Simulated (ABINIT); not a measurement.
## Beyond one shot: MgF2 (Sellaite)

Wanted: G0W0 and self-consistent gaps of MgF2 (Sellaite), with the cost of the cycles.

Calculated with ABINIT 10.8.3; PBE and many-body steps on it, plane waves.

**1. The starting structure**

Symmetry: P4_2/mnm, No. 136, tetragonal system. Conventional cell: a = 4.625 Å, b = 4.625 Å, c = 3.052 Å, α = 90.00°, β = 90.00°, γ = 90.00°. Nearest to Mg lie 6 F at 1.98 to 2.00 Å. F has 3 Mg at 1.98 to 2.00 Å nearest. Farther neighbours and most contacts between anions are not listed.

The cell and positions come from the Crystallography Open Database and are kept as given unless a step says otherwise.

**2. Empty states on the mesh, 4×4×4 mesh, 73 bands**

This step: ABINIT 10.8.3; DFT, PBE, plane waves, norm-conserving pseudopotentials.

The sums over transitions need many empty states on a uniform mesh; this step solves for them.

File run.abi:

```
acell 3*1.0 Angstrom
rprim 
  4.625000000000 0.000000000000 0.000000000000
  0.000000000000 4.625000000000 0.000000000000
  0.000000000000 0.000000000000 3.052000000000
ntypat 2
znucl 12 9
natom 6
typat 1 1 2 2 2 2
xred 
  0.000000000000 0.000000000000 0.000000000000
  0.500000000000 0.500000000000 0.500000000000
  0.303000000000 0.303000000000 0.000000000000
  0.197000000000 0.803000000000 0.500000000000
  0.697000000000 0.697000000000 0.000000000000
  0.803000000000 0.197000000000 0.500000000000
pp_dirpath "pseudos"
pseudos "Mg.upf, F.upf"
ecut 38
ngkpt 4 4 4
nshiftk 1
shiftk 0 0 0
kptopt 1
chksymbreak 0
iscf -2
irdden 1
istwfk *1
nband 73
nbdbuf 6
tolwfr 1e-09
nstep 60
prtvol 0
indata_prefix "in"
outdata_prefix "out"
tmpdata_prefix "tmp"
```

The run is started by

```sh
> OMP_NUM_THREADS=1 mpirun -n 4 abinit run.abi > log
```

Numbers of over 12 decimals in the logs are rounded to 6 here.

What it wrote:

```text
.Version 10.8.3 of ABINIT. v10.8.2 released Aug 2026.

 Symmetries : space group P4_2/m n m (#136); Bravais tP (primitive tetrag.)
[... echo of the input left out ...]
== DATASET  1 ==================================================================
-   mpi_nproc: 4, omp_nthreads: 1 (-1 if OMP is not activated)

--- !DatasetInfo
iteration_state: {dtset: 1, }
dimensions: {natom: 6, nkpt: 18, mband: 73, nsppol: 1, nspinor: 1, nspden: 1, mpw: 4960, }
cutoff_energies: {ecut:  38.0, pawecutdg:  -1.0, }
[...]
1.39222    1.41490    1.41490    1.43053    1.43881    1.48100    1.49167    1.50396
   1.51238    1.51238    1.53911    1.59574    1.59574    1.68597    1.71933    1.76466
   1.76539
 prteigrs : prtvol=0 or 1, do not print more k-points.

== END DATASET(S) ==============================================================
================================================================================

 -outvars: echo values of variables after computation  --------
            nband          73
             nkpt          18
          spgroup         136
 [... the other variables as echoed above ...]

 Calculation completed.
```

Elapsed: 30 s, on 4 MPI ranks of AMD EPYC 9R45, shared host; peak memory 0.41 GiB; 2 min of CPU time.

This step gave:

```yaml
gap: 7.152 eV
k_of_the_valence_top: 0, 0, 0
k_of_the_conduction_bottom: 0, 0, 0
least_direct_gap: 7.152 eV
k_points_computed: 18
lowest_point_of_the_top_converged_band_above_the_valence_top: 41.81 eV
```

On this mesh the gap is 7.152 eV.

The density comes from a self-consistent run that is not shown.

**3. Screening, 4×4×4 mesh, 67 bands, screening to 106.1 eV**

The RPA dielectric matrix is built and inverted for each q.

This step: RPA screening on PBE, plane waves, norm-conserving pseudopotentials.

run.abi, as its differences from that of step 2:

```diff
@@ -24,10 +24,11 @@
 chksymbreak 0
-iscf -2
-irdden 1
 istwfk *1
-nband 73
-nbdbuf 6
-tolwfr 1e-09
-nstep 60
-prtvol 0
+occopt 1
+irdwfk 1
+optdriver 3
+nband 67
+ecuteps 3.9
+inclvkb 2
+awtr 1
+symchi 1
 indata_prefix "in"
```

What it wrote:

```text
.Version 10.8.3 of ABINIT. v10.8.2 released Aug 2026.

 Symmetries : space group P4_2/m n m (#136); Bravais tP (primitive tetrag.)
[... echo of the input left out ...]
== DATASET  1 ==================================================================
-   mpi_nproc: 4, omp_nthreads: 1 (-1 if OMP is not activated)

--- !DatasetInfo
iteration_state: {dtset: 1, }
dimensions: {natom: 6, nkpt: 18, mband: 67, nsppol: 1, nspinor: 1, nspden: 1, mpw: 4960, }
cutoff_energies: {ecut:  38.0, pawecutdg:  -1.0, }
electrons: {nelect:   4.80000000E+01, charge:   0.00000000E+00, occopt:   1.00000000E+00, tsmear:   1.00000000E-02, }

 SCREENING: Calculation of the susceptibility and dielectric matrices

 Based on a program developped by R.W. Godby, V. Olevano, G. Onida, and L. Reining.
 Incorporated in ABINIT by V. Olevano, G.-M. Rignanese, and M. Torrent.
.Using double precision arithmetic ; gwpc =  8

[... cell and pseudopotentials left out ...]
--------------------------------------------------------------------------------

 ==== K-mesh for the wavefunctions ====
 Number of points in the irreducible wedge :    18
[... list of points left out ...]
 Together with 16 symmetry operations and time-reversal symmetry
 yields    64 points in the full Brillouin Zone.

 ==== Q-mesh for the screening function ====
 Number of points in the irreducible wedge :    18
[... list of points left out ...]
 Together with 16 symmetry operations and time-reversal symmetry
 yields    64 points in the full Brillouin Zone.

 setmesh: FFT mesh size selected  =    32x   32x   24
          total number of points  =        24576

 vcoul_init : cutoff-mode = AUXILIARY_FUNCTION
 q-points for optical limit:   1
     1)      0.000010    0.000020    0.000030

- screening: taking advantage of time-reversal symmetry
- Maximum band index for partially occupied states nbvw = 24
- Remaining bands to be divided among processors   nbcw = 43
- Number of bands treated by each node ~10

 Number of electrons calculated from density =   48.0000; Expected =   48.0000
 average of density, n =  0.108952
 r_s =    1.2988
 omega_plasma =   31.8401 [eV]

 calculating chi0 at frequencies [eV] :
  1    0.000000E+00    0.000000E+00
  2    0.000000E+00    3.184006E+01

--------------------------------------------------------------------------------
  q-point number  1        q = ( 0.000000, 0.000000, 0.000000) [r.l.u.]
--------------------------------------------------------------------------------
[... chi0 elements left out ...]
 For q-point:  0.000010 0.000020 0.000030
  dielectric constant =   1.9251
  dielectric constant without local fields =   2.0002

  Average fulfillment of the sum rule on Im[epsilon] for q-point    1 :     28.06  [%]
[... wings left out ...]
  q-point number  2        q = ( 0.250000, 0.000000, 0.000000) [r.l.u.]
--------------------------------------------------------------------------------
[... chi0 elements left out ...]
  Average fulfillment of the sum rule on Im[epsilon] for q-point    2 :     39.86  [%]

 [... 16 further q-points ...]
```

It took 3 min on 4 MPI ranks; peak memory 1.5 GiB.

This step gave:

| Item | Value |
| --- | --- |
| ε∞ with local fields, on this mesh, along the program's q direction | 1.925 |
| the same without local fields | 2.000 |
| plasma frequency | 31.84 eV |
| plane waves in the screening matrix | 161 |

Local fields lower ε∞ by 4 %. On a Γ-centred mesh this coarse the value itself is usually too large, while a short band sum pulls it down.

**4. G0W0**

The self-energy is evaluated for the states that the input lists, and the levels follow from it, in one-shot runs by the linearised quasiparticle equation.

This step: G0W0 on PBE, plane waves, norm-conserving pseudopotentials.

run.abi, as its differences from that of step 3:

```diff
@@ -27,8 +27,15 @@
 irdwfk 1
-optdriver 3
+optdriver 4
 nband 67
+gwcalctyp 0
+ecutsigx 38
+symsigma 1
+nkptgw 1
+kptgw 
+  0.0000000000 0.0000000000 0.0000000000
+bdgw 
+  22 27
 ecuteps 3.9
-inclvkb 2
-awtr 1
-symchi 1
+irdscr 1
+ppmodel 1
 indata_prefix "in"
```

What it wrote:

```text
.Version 10.8.3 of ABINIT. v10.8.2 released Aug 2026.

 Symmetries : space group P4_2/m n m (#136); Bravais tP (primitive tetrag.)
[... echo of the input left out ...]
== DATASET  1 ==================================================================
-   mpi_nproc: 4, omp_nthreads: 1 (-1 if OMP is not activated)

--- !DatasetInfo
iteration_state: {dtset: 1, }
dimensions: {natom: 6, nkpt: 18, mband: 67, nsppol: 1, nspinor: 1, nspden: 1, mpw: 4960, }
cutoff_energies: {ecut:  38.0, pawecutdg:  -1.0, }
electrons: {nelect:   4.80000000E+01, charge:   0.00000000E+00, occopt:   1.00000000E+00, tsmear:   1.00000000E-02, }

 SIGMA: Calculation of the GW corrections

 Based on a program developped by R.W. Godby, V. Olevano, G. Onida, and L. Reining.
 Incorporated in ABINIT by V. Olevano, G.-M. Rignanese, and M. Torrent.
.Using double precision arithmetic ; gwpc =  8

[... cell and pseudopotentials left out ...]
--------------------------------------------------------------------------------

 ==== K-mesh for the wavefunctions ====
 Number of points in the irreducible wedge :    18
[... list of points left out ...]
 Together with 16 symmetry operations and time-reversal symmetry
 yields    64 points in the full Brillouin Zone.

 ==== Q-mesh for screening function ====
 Number of points in the irreducible wedge :    18
[... list of points left out ...]
 Together with 16 symmetry operations and time-reversal symmetry
 yields    64 points in the full Brillouin Zone.

 vcoul_init : cutoff-mode = AUXILIARY_FUNCTION
 q-points for optical limit:   1
     1)      0.000010    0.000020    0.000030
 setmesh: FFT mesh size selected  =    50x   50x   36
          total number of points  =        90000

 Number of electrons calculated from density =   48.0000; Expected =   48.0000
 average of density, n =  0.108952
 r_s =    1.2988
 omega_plasma =   31.8401 [eV]

 === KS Band Gaps ===
  >>>> For spin  1
   Minimum direct gap =   7.1515 [eV], located at k-point      :   0.0000  0.0000  0.0000
   Fundamental gap    =   7.1515 [eV], Top of valence bands at :   0.0000  0.0000  0.0000
                                       Bottom of conduction at :   0.0000  0.0000  0.0000
 SIGMA fundamental parameters:
 PLASMON POLE MODEL  1
 number of plane-waves for SigmaX                 4905
 number of plane-waves for SigmaC and W            161
 number of plane-waves for wavefunctions          4905
 number of bands                                    67
 number of independent spin polarizations            1
 number of spinorial components                      1
 number of k-points in IBZ                          18
 number of q-points in IBZ                          18
 number of symmetry operations                      16
 number of k-points in BZ                           64
 number of q-points in BZ                           64
 number of frequencies for dSigma/dE                 9
 frequency step for dSigma/dE [eV]                0.25
 number of omega for Sigma on real axis              0
 max omega for Sigma on real axis  [eV]           0.00
 zcut for avoiding poles [eV]                     0.10

 EPSILON^-1 parameters (SCR file):
 dimension of the eps^-1 matrix on file            161
 dimension of the eps^-1 matrix used               161
 number of plane-waves for wavefunctions          4905
 number of bands                                    67
 number of q-points in IBZ                          18
 number of frequencies                               2
 number of real frequencies                          1
 number of imag frequencies                          1

 matrix elements of self-energy operator (all in [eV])

 Perturbative Calculation

--- !SelfEnergy_ee
iteration_state: {dtset: 1, }
kpoint     : [   0.000,    0.000,    0.000, ]
spin       : 1
KS_gap     :    7.151
QP_gap     :   11.273
Delta_QP_KS:    4.122
data: !SigmaeeData |
     Band     E0 <VxcDFT>   SigX SigC(E0)      Z dSigC/dE  Sig(E)    E-E0       E
       22  -0.260 -23.179 -30.856   4.892   0.836  -0.196 -25.507  -2.328  -2.587
       23  -0.260 -23.179 -30.856   4.892   0.836  -0.196 -25.507  -2.328  -2.587
       24   0.068 -23.230 -31.033   4.996   0.835  -0.198 -25.573  -2.343  -2.275
       25   7.219 -11.043  -6.580  -2.492   0.902  -0.108  -9.264   1.779   8.998
       26  12.373 -10.209  -5.029  -2.735   0.900  -0.111  -8.007   2.202  14.575
       27  12.373 -10.209  -5.029  -2.735   0.900  -0.111  -8.007   2.202  14.575

== END DATASET(S) ==============================================================
================================================================================

 -outvars: echo values of variables after computation  --------
           etotal      0.0000000000E+00
            nband          67
             nkpt          18
          spgroup         136
 [... the other variables as echoed above ...]

 Calculation completed.
```

Elapsed: 6.3 s, on 4 MPI ranks; peak memory 1.2 GiB; 24 s of CPU time.

This step gave:

- G0W0 gap on the points computed: 11.27 eV
- starting gap on the mesh: 7.152 eV
- k of the valence top: 0, 0, 0
- k of the conduction bottom: 0, 0, 0
- Z at the valence top: 0.835
- Z at the conduction bottom: 0.902
- least direct G0W0 gap on the computed points: 11.27 eV

The gap on the mesh goes from 7.15 eV to 11.27 eV, a correction of +4.12 eV.

**5. evGW0, cycle 1**

This step: evGW0 on PBE, plane waves, norm-conserving pseudopotentials.

run.abi, as its differences from that of step 4:

```diff
@@ -29,10 +29,44 @@
 nband 67
-gwcalctyp 0
+gwcalctyp 10
 ecutsigx 38
 symsigma 1
-nkptgw 1
+nkptgw 18
 kptgw 
   0.0000000000 0.0000000000 0.0000000000
+  0.2500000000 0.0000000000 0.0000000000
+  0.5000000000 0.0000000000 0.0000000000
+  0.2500000000 0.2500000000 0.0000000000
+  0.5000000000 0.2500000000 0.0000000000
+  0.5000000000 0.5000000000 0.0000000000
+  0.0000000000 0.0000000000 0.2500000000
+  0.2500000000 0.0000000000 0.2500000000
+  0.5000000000 0.0000000000 0.2500000000
+  0.2500000000 0.2500000000 0.2500000000
+  0.5000000000 0.2500000000 0.2500000000
+  0.5000000000 0.5000000000 0.2500000000
+  0.0000000000 0.0000000000 0.5000000000
+  0.2500000000 0.0000000000 0.5000000000
+  0.5000000000 0.0000000000 0.5000000000
+  0.2500000000 0.2500000000 0.5000000000
+  0.5000000000 0.2500000000 0.5000000000
+  0.5000000000 0.5000000000 0.5000000000
 bdgw 
-  22 27
+  13 30
+  13 30
+  13 30
+  13 30
+  13 30
+  13 30
+  13 30
+  13 30
+  13 30
+  13 30
+  13 30
+  13 30
+  13 30
+  13 30
+  13 30
+  13 30
+  13 30
+  13 30
 ecuteps 3.9
```

What it wrote:

```text
.Version 10.8.3 of ABINIT. v10.8.2 released Aug 2026.

 Symmetries : space group P4_2/m n m (#136); Bravais tP (primitive tetrag.)
[... echo of the input left out ...]
== DATASET  1 ==================================================================
-   mpi_nproc: 4, omp_nthreads: 1 (-1 if OMP is not activated)

--- !DatasetInfo
iteration_state: {dtset: 1, }
dimensions: {natom: 6, nkpt: 18, mband: 67, nsppol: 1, nspinor: 1, nspden: 1, mpw: 4960, }
cutoff_energies: {ecut:  38.0, pawecutdg:  -1.0, }
electrons: {nelect:   4.80000000E+01, charge:   0.00000000E+00, occopt:   1.00000000E+00, tsmear:   1.00000000E-02, }

 SIGMA: Calculation of the GW corrections

 Based on a program developped by R.W. Godby, V. Olevano, G. Onida, and L. Reining.
 Incorporated in ABINIT by V. Olevano, G.-M. Rignanese, and M. Torrent.
.Using double precision arithmetic ; gwpc =  8

[... cell and pseudopotentials left out ...]
--------------------------------------------------------------------------------

 ==== K-mesh for the wavefunctions ====
 Number of points in the irreducible wedge :    18
[... list of points left out ...]
 Together with 16 symmetry operations and time-reversal symmetry
 yields    64 points in the full Brillouin Zone.

 ==== Q-mesh for screening function ====
 Number of points in the irreducible wedge :    18
[... list of points left out ...]
 Together with 16 symmetry operations and time-reversal symmetry
 yields    64 points in the full Brillouin Zone.

 vcoul_init : cutoff-mode = AUXILIARY_FUNCTION
 q-points for optical limit:   1
     1)      0.000010    0.000020    0.000030
 setmesh: FFT mesh size selected  =    50x   50x   36
          total number of points  =        90000

 Number of electrons calculated from density =   48.0000; Expected =   48.0000
[...]
spin       : 1
KS_gap     :   13.515
QP_gap     :   18.303
Delta_QP_KS:    4.788
data: !SigmaeeData |
     Band     E_DFT   <VxcDFT>   E(N-1)  <Hhartree>   SigX  SigC[E(N-1)]    Z     dSigC/dE  Sig[E(N)]  DeltaE  E(N)_pert E(N)_diago
[...]
--- !SelfEnergy_ee
iteration_state: {dtset: 1, }
kpoint     : [   0.500,    0.500,    0.500, ]
spin       : 1
KS_gap     :   13.843
QP_gap     :   18.941
Delta_QP_KS:    5.097
data: !SigmaeeData |
     Band     E_DFT   <VxcDFT>   E(N-1)  <Hhartree>   SigX  SigC[E(N-1)]    Z     dSigC/dE  Sig[E(N)]  DeltaE  E(N)_pert E(N)_diago
[...]
29    14.719   -13.377    14.719    28.095    -7.650    -2.565     0.880    -0.137   -10.595     2.781    17.500    17.880
       30    14.719   -13.377    14.719    28.095    -7.650    -2.565     0.880    -0.137   -10.595     2.781    17.500    17.880

 New Fermi energy :        1.185316E-01 Ha ,    3.225409E+00 eV

 === QP Band Gaps ===
  >>>> For spin  1
   Minimum direct gap =  11.9306 [eV], located at k-point      :   0.0000  0.0000  0.0000
   Fundamental gap    =  11.9306 [eV], Top of valence bands at :   0.0000  0.0000  0.0000
                                       Bottom of conduction at :   0.0000  0.0000  0.0000

 writing QP data on file : out_QPS

 Convergence of QP corrections
 >>>>> For spin  1 <<<<<
.  kptgw no:  1; Maximum DeltaE = (  -2.578   0.000) for band index: 18
.  kptgw no:  2; Maximum DeltaE = (  -2.548   0.000) for band index:  1
.  kptgw no:  3; Maximum DeltaE = (  -2.529   0.000) for band index:  2
[...]
.  kptgw no: 17; Maximum DeltaE = (  -2.497  -0.000) for band index:  1
.  kptgw no: 18; Maximum DeltaE = (  -2.474   0.000) for band index:  2

== END DATASET(S) ==============================================================
================================================================================

 -outvars: echo values of variables after computation  --------
           etotal      0.0000000000E+00
            nband          67
             nkpt          18
          spgroup         136
 [... the other variables as echoed above ...]

 Calculation completed.
```

Run time: 5.7 min. Hardware: 4 MPI ranks; peak memory 2.9 GiB.

This step gave:

```yaml
quasiparticle_gap_on_the_mesh: 11.93 eV
gap_of_the_density_functional_on_the_mesh: 7.152 eV
k_of_the_valence_top: 0, 0, 0
k_of_the_conduction_bottom: 0, 0, 0
z_at_the_valence_top: 0.835
z_at_the_conduction_bottom: 0.902
least_direct_quasiparticle_gap_on_the_computed_points: 11.93 eV
```

Against G0W0 in ABINIT (4×4×4 mesh, 67 bands, screening to 106.1 eV, Godby-Needs plasmon pole), the gap moves by +0.658 eV. This first cycle still uses the starting levels; it takes the full correction, at all points of the mesh, and its linearised value is 11.273 eV.

**6. evGW0, cycle 2**

The corrected levels of the last cycle go back in.

run.abi, as its differences from that of step 5:

```diff
@@ -74,2 +74,3 @@
 ppmodel 1
+irdqps 1
 indata_prefix "in"
```

What it wrote:

```text
.Version 10.8.3 of ABINIT. v10.8.2 released Aug 2026.

 Symmetries : space group P4_2/m n m (#136); Bravais tP (primitive tetrag.)
[... echo of the input left out ...]
== DATASET  1 ==================================================================
-   mpi_nproc: 4, omp_nthreads: 1 (-1 if OMP is not activated)

--- !DatasetInfo
iteration_state: {dtset: 1, }
dimensions: {natom: 6, nkpt: 18, mband: 67, nsppol: 1, nspinor: 1, nspden: 1, mpw: 4960, }
cutoff_energies: {ecut:  38.0, pawecutdg:  -1.0, }
[...]
.  kptgw no:  3; Maximum DeltaE = (   0.056   0.000) for band index: 18
[...]
.  kptgw no: 17; Maximum DeltaE = (   0.054   0.000) for band index: 17
.  kptgw no: 18; Maximum DeltaE = (   0.044   0.000) for band index: 17

== END DATASET(S) ==============================================================
================================================================================

 -outvars: echo values of variables after computation  --------
           etotal      0.0000000000E+00
            nband          67
             nkpt          18
          spgroup         136
 [... the other variables as echoed above ...]

 Calculation completed.
```

Wall time 5.4 min (4 MPI ranks); peak memory 2.9 GiB; 21 min of CPU time.

Numbers from this step:

```
quasiparticle gap on the mesh                         : 11.87 eV
gap of the density functional on the mesh             : 7.152 eV
k of the valence top                                  : 0, 0, 0
k of the conduction bottom                            : 0, 0, 0
least direct quasiparticle gap on the computed points : 11.87 eV
```

Against the cycle before, the gap moves by −0.063 eV.

[end of part 1 of 3]

[Paths, hosts, dates, memory and timing lines, banners, echoed tables and standing remarks are left out of the program output.]

[Logs are printed without paths, hosts, clocks, repeated set-up lines and the standing remarks that a program may print on its own settings, such as how far it seeks lower states.]

[Runs of the session that timed out or met a known fault of the program may be left out.]

[Hosts, paths, dates, database ids (printed as entryN), source tags and the programs' standing remarks are cut or masked in the printed files.]

[G0W0 gaps are taken among the corrected bands and points alone; a level outside them can change the order at an edge.]

[Where the unnamed code stands beside ABINIT at settings called matched, ABINIT's density can come from a denser mesh and the files from another edition; pairs whose starting gaps differed by over 0.03 eV were left out, so agreement reads better than it is.]
